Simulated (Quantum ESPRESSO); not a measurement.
# Sn K ELNES/XANES of SnP (Fm-3m) from DFT, part 3 of 4

Aim: the near-edge shape at the Sn K edge of SnP (Fm-3m), and what the core hole does to it.

Quantum ESPRESSO 7.5; X-ray absorption near-edge structure, plane-wave PAW LDA, one-electron final states by a Lanczos continued fraction.

So far. Step 3 (Spectrum without a core hole, Sn atom 1): Main maxima below 30 eV (height): 7.3 eV (1.10) and 17.5 eV (1.03). A K edge sees empty p states on the absorber. Step 7 (Spectrum with XCH, Sn atom 1): Main maxima below 30 eV (height): 5.4 eV (1.10). 

**9. Supercell with FCH, Sn atom 1**

Level of this step: plane-wave PAW DFT, LDA, scalar-relativistic, self-consistent field (Quantum ESPRESSO).

The holes are 5.6 Å apart. The excited electron is left out and a uniform background balances the charge.

Changed against the first core-hole run: core hole to FCH.

Input file scf.in:

```
&control
   calculation='scf', prefix='x', pseudo_dir='../pp', outdir='tmp', tprnfor=.true.
/
&system
   ibrav=0, nat=8, ntyp=3, nbnd=47
   ecutwfc=47, ecutrho=280
   occupations='smearing', smearing='mv', degauss=0.015
   tot_charge=1
/
&electrons
   conv_thr=8.0e-08, electron_maxstep=120
   mixing_beta=0.5
/
ATOMIC_SPECIES
Sn0 1.0 Sn.lda-dn-kjpaw-1sch.UPF
Sn 1.0 Sn.lda-dn-kjpaw.UPF
P 1.0 P.lda-nl-kjpaw.UPF
CELL_PARAMETERS angstrom
  0.00000000 0.00000000 5.55867269
  5.55867269 0.00000000 0.00000000
  0.00000000 5.55867269 0.00000000
ATOMIC_POSITIONS crystal
Sn0  0.50000000 0.50000000 0.50000000
Sn   0.50000000 0.00000000 0.00000000
Sn   0.00000000 0.00000000 0.50000000
Sn   0.00000000 0.50000000 0.00000000
P    0.00000000 0.00000000 0.00000000
P    0.00000000 0.50000000 0.50000000
P    0.50000000 0.50000000 0.00000000
P    0.50000000 0.00000000 0.50000000
K_POINTS automatic
5 5 5 0 0 0
```

Command:

```sh
$ OMP_NUM_THREADS=1 mpirun --oversubscribe --bind-to none -np 4 pw.x -nk 4 -in scf.in > scf.out
```

Output:

```text
     [... banner and references ...]
[banner, memory and clock lines left out]
using ibrav=0 with symmetry is DISCOURAGED, use correct ibrav instead

     G-vector sticks info

     bravais-lattice index     =            0
     lattice parameter (alat)  =      10.5044  a.u.
     unit-cell volume          =    1159.0706 (a.u.)^3
     number of atoms/cell      =            8
     number of atomic types    =            3
     number of electrons       =        76.00
     number of Kohn-Sham states=           47
     kinetic-energy cutoff     =      47.0000  Ry
     charge density cutoff     =     280.0000  Ry
     scf convergence threshold =      8.0E-08
     mixing beta               =       0.5000
     number of iterations used =            8  plain     mixing
     Exchange-correlation= SLA  PZ   NOGX NOGC
                           (   1   1   0   0   0   0   0)

     celldm(1)=  10.504369  celldm(2)=   0.000000  celldm(3)=   0.000000
     celldm(4)=   0.000000  celldm(5)=   0.000000  celldm(6)=   0.000000

     crystal axes: (cart. coord. in units of alat)
               a(1) = (   0.000000   0.000000   1.000000 )
               a(2) = (   1.000000   0.000000   0.000000 )
               a(3) = (   0.000000   1.000000   0.000000 )

     reciprocal axes: (cart. coord. in units 2 pi/alat)
               b(1) = (  0.000000  0.000000  1.000000 )
               b(2) = (  1.000000  0.000000  0.000000 )
               b(3) = (  0.000000  1.000000  0.000000 )

     PseudoPot. #1 for Sn:     Pseudo is Projector augmented-wave + core cor, Zval = 15.0

     PseudoPot. #2 for Sn:     Pseudo is Projector augmented-wave + core cor, Zval = 14.0

[...]
iteration #  9     ecut=    47.00 Ry     beta= 0.50
     Davidson diagonalization with overlap
     ethr =  2.04E-10,  avg # of iterations =  2.0

     End of self-consistent calculation

          k = 0.0000 0.0000 0.0000 (  6355 PWs)   bands (ev):

   -19.3620 -19.3620 -19.3505 -19.3505 -19.3505 -11.3038 -11.3038 -11.3027
   -11.2522 -11.2522 -11.2522 -11.2509 -11.2369 -11.2369 -11.2369 -11.2362
   -11.2362 -11.1939 -11.1939 -11.1939  -3.2047  -0.1285   0.0139   0.0139
     3.3636   3.9424   3.9424   3.9424   4.8370   4.8370   6.4509   6.4509
     6.4509   6.7132   6.7132   6.7132   7.9960   8.8361   8.8361   8.8361
    12.6882  12.6882  12.6882  15.4212  15.4212  15.4212  15.9183

     [... bands of 9 further k-points ...]

     the Fermi energy is    10.0182 ev

!    total energy              =   -1931.98554534 Ry
     total all-electron energy =    -49952.187666 Ry
     estimated scf accuracy    <          5.1E-09 Ry
     smearing contrib. (-TS)   =       0.00029031 Ry
     internal energy E=F+TS    =   -1931.98583565 Ry

     The total energy is F=E-TS. E is the sum of the following terms:
     one-electron contribution =    -222.60430165 Ry
     hartree contribution      =     166.79340035 Ry
     xc contribution           =    -208.10863151 Ry
     ewald contribution        =    -457.46481804 Ry
     one-center paw contrib.   =   -1210.60148481 Ry

     convergence has been achieved in   9 iterations

     Forces acting on atoms (cartesian axes, Ry/au):

     atom    1 type  1   force =     0.00000000    0.00000000    0.00000000
     atom    2 type  2   force =     0.00000000    0.00000000    0.00000000
     atom    3 type  2   force =     0.00000000    0.00000000    0.00000000
[...]
atom    7 type  3   force =     0.00000000    0.00000000    0.00000000
     atom    8 type  3   force =     0.00000000    0.00000000    0.00000000

     Total force =     0.000000     Total SCF correction =     0.000000

     XML data file, charge density, pseudopotentials, collected wavefunctions
```

It took 17 s on 4 MPI ranks of Intel Xeon Platinum 8488C (Sapphire Rapids), shared host; peak memory 0.21 GiB.

Energy with the hole: -679634.136 eV, cores included.

**10. Spectrum with FCH, Sn atom 1**

Changed against the first core-hole run: core hole to FCH.

Input file xspectra.in:

```
&input_xspectra
   calculation='xanes_dipole', edge='K'
   prefix='x', outdir='tmp', xiabs=1, xe0=10.0182
   xonly_plot=.false., x_save_file='xanes.sav'
   xniter=3000, xcheck_conv=20, xerror=0.005
   xcoordcrys=.false., xepsilon(1)=1, xepsilon(2)=0, xepsilon(3)=0
/
&plot
   xnepoint=501, xemin=-10, xemax=70, terminator=.true., cut_occ_states=.true.
   xgamma=0.4
/
&pseudos
   filecore='../Sn.wfc'
/
&cut_occ
   cut_desmooth=0.1, cut_stepl=0.05, cut_stepu=0.05, cut_ierror=1e-5
/
4 4 4 0 0 0
```

Command:

```sh
$ OMP_NUM_THREADS=1 mpirun --oversubscribe --bind-to none -np 4 xspectra.x -nk 4 -in xspectra.in > xspectra.out
```

Output:

```text
     [... banner and references ...]
Reading input_file

     calculation: xanes_dipole

     xepsilon  [cartesian coordinates]:   1.000000   0.000000   0.000000

     xonly_plot: FALSE
        => complete calculation: Lanczos + spectrum plot

     filecore (core-wavefunction file): ../Sn.wfc

     main plot parameters:
        cut_occ_states: TRUE
        gamma_mode:  constant
        -> using xgamma [eV]:  0.40
        xemin [eV]: -10.00
        xemax [eV]:  70.00
        xnepoint:  501
        xe0 [eV]:  10.018200 (energy zero read in input file)

[...]
x_save_file name:
     ->  xanes.sav
     x_save_file version:  2

     ... End STEP 1 ...

     ... Begin STEP 2 ...

     The spectrum is calculated using the following parameters:
        xe0 [eV]:   10.0182
        the occupied states are elimintate from the spectrum
        xemin [eV]: -10.00
        xemax [eV]:  70.00
        xnepoint:  501
        constant broadening parameter [eV]:    0.400
        Core level energy [eV]: -0.2920E+05
         (from electron binding energy of neutral atoms in X-ray data booklet)

     Cross-section successfully written in xanes.dat

     ... End STEP 2 ...

                                END JOB XSpectra
```

Run time: 30 s. Hardware: 4 MPI ranks; peak memory 0.15 GiB.

```
E (eV)  first run  this run
  -2.0       0.47      0.50
  -1.0       0.57      0.61
   0.0       0.69      0.72
   1.0       0.81      0.84
   2.0       0.93      0.95
   3.0       1.02      1.03
   4.0       1.08      1.09
   5.0       1.10      1.11
   6.0       1.10      1.11
   7.0       1.07      1.09
   8.0       1.04      1.05
   9.0       1.02      1.02
  10.0       1.00      1.00
  11.0       1.00      0.99
  12.0       0.99      0.98
  13.0       1.00      0.98
  14.0       1.00      0.98
  15.0       1.00      0.99
  16.0       1.01      0.99
  17.0       1.01      0.99
  18.0       1.00      0.98
  19.0       0.98      0.97
  20.0       0.96      0.95
  21.0       0.95      0.93
  22.0       0.94      0.92
  23.0       0.94      0.92
  24.0       0.96      0.93
  25.0       0.98      0.95
  26.0       1.01      0.98
  27.0       1.04      1.01
  28.0       1.06      1.03
  29.0       1.07      1.05
  30.0       1.09      1.06
  31.0       1.10      1.07
  32.0       1.11      1.08
```

Against the first run the r.m.s. difference is 2 %. The highest intensity below 24 eV stays at 5.4 eV.

The photon energy of the zero moves by -0.16 eV.

**11. Reference energy of the cell**

The cell and mesh change for the next run, so it gets a reference energy of its own.

Input file scf.in:

```
&control
   calculation='scf', prefix='x', pseudo_dir='../pp', outdir='tmp', tprnfor=.true.
/
&system
   ibrav=0, nat=2, ntyp=2, nbnd=14
   ecutwfc=47, ecutrho=280
   occupations='smearing', smearing='mv', degauss=0.015
/
&electrons
   conv_thr=2.0e-08, electron_maxstep=120
   mixing_beta=0.5
/
ATOMIC_SPECIES
Sn 1.0 Sn.lda-dn-kjpaw.UPF
P 1.0 P.lda-nl-kjpaw.UPF
CELL_PARAMETERS angstrom
  0.00000000 2.77933635 2.77933635
  2.77933635 0.00000000 2.77933635
  2.77933635 2.77933635 0.00000000
ATOMIC_POSITIONS crystal
Sn   0.50000000 0.50000000 0.50000000
P    0.00000000 0.00000000 0.00000000
K_POINTS automatic
8 8 8 0 0 0
```

Command:

```sh
$ OMP_NUM_THREADS=1 mpirun --oversubscribe --bind-to none -np 4 pw.x -nk 4 -in scf.in > scf.out
```

Output:

```text
     [... banner and references ...]
[banner, memory and clock lines left out]
using ibrav=0 with symmetry is DISCOURAGED, use correct ibrav instead

     G-vector sticks info

     bravais-lattice index     =            0
     lattice parameter (alat)  =       7.4277  a.u.
     unit-cell volume          =     289.7677 (a.u.)^3
     number of atoms/cell      =            2
     number of atomic types    =            2
[...]
ewald contribution        =    -110.98402199 Ry
     one-center paw contrib.   =    -310.74752237 Ry

     convergence has been achieved in   7 iterations

     Forces acting on atoms (cartesian axes, Ry/au):

     atom    1 type  1   force =    -0.00000000    0.00000000   -0.00000000
     atom    2 type  2   force =     0.00000000   -0.00000000    0.00000000

     Total force =     0.000000     Total SCF correction =     0.000000

     XML data file, charge density, pseudopotentials, collected wavefunctions
[key lines of the parts left out:]
!    total energy              =    -484.61400861 Ry
the Fermi energy is     9.9870 ev
```

Run time: 4 s. Hardware: 4 MPI ranks; peak memory 0.08 GiB.

**12. Cell with XCH, Sn atom 1**

A smaller cell brings the holes closer; here they are 3.9 Å apart.

Changed against the first core-hole run: supercell atoms from 8 to 2.

scf.in: that of step 11 with these lines changed.

```diff
@@ -13,3 +13,3 @@
 ATOMIC_SPECIES
-Sn 1.0 Sn.lda-dn-kjpaw.UPF
+Sn0 1.0 Sn.lda-dn-kjpaw-1sch.UPF
 P 1.0 P.lda-nl-kjpaw.UPF
@@ -20,3 +20,3 @@
 ATOMIC_POSITIONS crystal
-Sn   0.50000000 0.50000000 0.50000000
+Sn0  0.50000000 0.50000000 0.50000000
 P    0.00000000 0.00000000 0.00000000
```

Output:

```text
     [... banner and references ...]
[banner, memory and clock lines left out]
using ibrav=0 with symmetry is DISCOURAGED, use correct ibrav instead

     G-vector sticks info

     bravais-lattice index     =            0
     lattice parameter (alat)  =       7.4277  a.u.
     unit-cell volume          =     289.7677 (a.u.)^3
     number of atoms/cell      =            2
     number of atomic types    =            2
[...]
ewald contribution        =    -124.67911674 Ry
     one-center paw contrib.   =    -278.41868688 Ry

     convergence has been achieved in   7 iterations

     Forces acting on atoms (cartesian axes, Ry/au):

     atom    1 type  1   force =    -0.00000000   -0.00000000    0.00000000
     atom    2 type  2   force =     0.00000000    0.00000000   -0.00000000

     Total force =     0.000000     Total SCF correction =     0.000000

     XML data file, charge density, pseudopotentials, collected wavefunctions
[key lines of the parts left out:]
!    total energy              =    -477.40240182 Ry
the Fermi energy is    10.8571 ev
```

Run time: 3.9 s. Hardware: 4 MPI ranks; peak memory 0.08 GiB.

**13. Spectrum with XCH, Sn atom 1**

Changed against the first core-hole run: supercell atoms from 8 to 2.

xspectra.in: that of step 10 with these lines changed.

```diff
@@ -2,3 +2,3 @@
    calculation='xanes_dipole', edge='K'
-   prefix='x', outdir='tmp', xiabs=1, xe0=10.0182
+   prefix='x', outdir='tmp', xiabs=1, xe0=10.8571
    xonly_plot=.false., x_save_file='xanes.sav'
@@ -17,2 +17,2 @@
 /
-4 4 4 0 0 0
+7 7 7 0 0 0
```

Command:

```sh
$ OMP_NUM_THREADS=1 mpirun --oversubscribe --bind-to none -np 4 xspectra.x -nk 4 -in xspectra.in > xspectra.out
```

Output:

```text
     [... banner and references ...]
Reading input_file

     calculation: xanes_dipole

     xepsilon  [cartesian coordinates]:   1.000000   0.000000   0.000000

     xonly_plot: FALSE
        => complete calculation: Lanczos + spectrum plot

     filecore (core-wavefunction file): ../Sn.wfc

     main plot parameters:
        cut_occ_states: TRUE
        gamma_mode:  constant
        -> using xgamma [eV]:  0.40
        xemin [eV]: -10.00
        xemax [eV]:  70.00
        xnepoint:  501
        xe0 [eV]:  10.857100 (energy zero read in input file)

[...]
x_save_file name:
     ->  xanes.sav
     x_save_file version:  2

     ... End STEP 1 ...

     ... Begin STEP 2 ...

     The spectrum is calculated using the following parameters:
        xe0 [eV]:   10.8571
        the occupied states are elimintate from the spectrum
        xemin [eV]: -10.00
        xemax [eV]:  70.00
        xnepoint:  501
        constant broadening parameter [eV]:    0.400
        Core level energy [eV]: -0.2920E+05
         (from electron binding energy of neutral atoms in X-ray data booklet)

     Cross-section successfully written in xanes.dat

     ... End STEP 2 ...

                                END JOB XSpectra
```

Elapsed: 20 s, on 4 MPI ranks; peak memory 0.08 GiB; 79 s of CPU time.

These settings depart from the first run's and aren't meant as converged.

The scaled spectrum changes by 1 % r.m.s. The highest intensity below 24 eV stays at 5.4 eV.

| E (eV) | first run | this run |
| --- | --- | --- |
| -2.0 | 0.47 | 0.50 |
| -0.5 | 0.63 | 0.66 |
| 1.0 | 0.81 | 0.84 |
| 2.5 | 0.98 | 0.99 |
| 4.0 | 1.08 | 1.08 |
| 5.5 | 1.10 | 1.11 |
| 7.0 | 1.07 | 1.08 |
| 8.5 | 1.03 | 1.04 |
| 10.0 | 1.00 | 1.00 |
| 11.5 | 1.00 | 0.98 |
| 13.0 | 1.00 | 0.98 |
| 14.5 | 1.00 | 0.99 |
| 16.0 | 1.01 | 1.00 |
| 17.5 | 1.00 | 0.99 |
| 19.0 | 0.98 | 0.97 |
| 20.5 | 0.95 | 0.94 |
| 22.0 | 0.94 | 0.94 |
| 23.5 | 0.95 | 0.95 |
| 25.0 | 0.98 | 0.99 |
| 26.5 | 1.03 | 1.03 |
| 28.0 | 1.06 | 1.05 |
| 29.5 | 1.08 | 1.06 |
| 31.0 | 1.10 | 1.07 |

(Continued in part 4 of 4.)

[Banner, clock and machine lines of the logs are left out without a mark of their own.]

[Logs are printed without paths, hosts, clocks, repeated set-up lines and the standing remarks that a program may print on its own settings, such as how far it seeks lower states.]

[Hosts, paths, dates, database ids (printed as entryN), source tags and the programs' standing remarks are cut or masked in the printed files.]

[Lists of maxima count a maximum above −3 eV only where it reaches 4 % of the highest in the window and stands out from its surroundings by 2 % of it (1.5 % where it reaches 55 %); shoulders and weaker maxima are passed over, and of the rest the first, up to two pre-edge ones and the few strongest are named.]
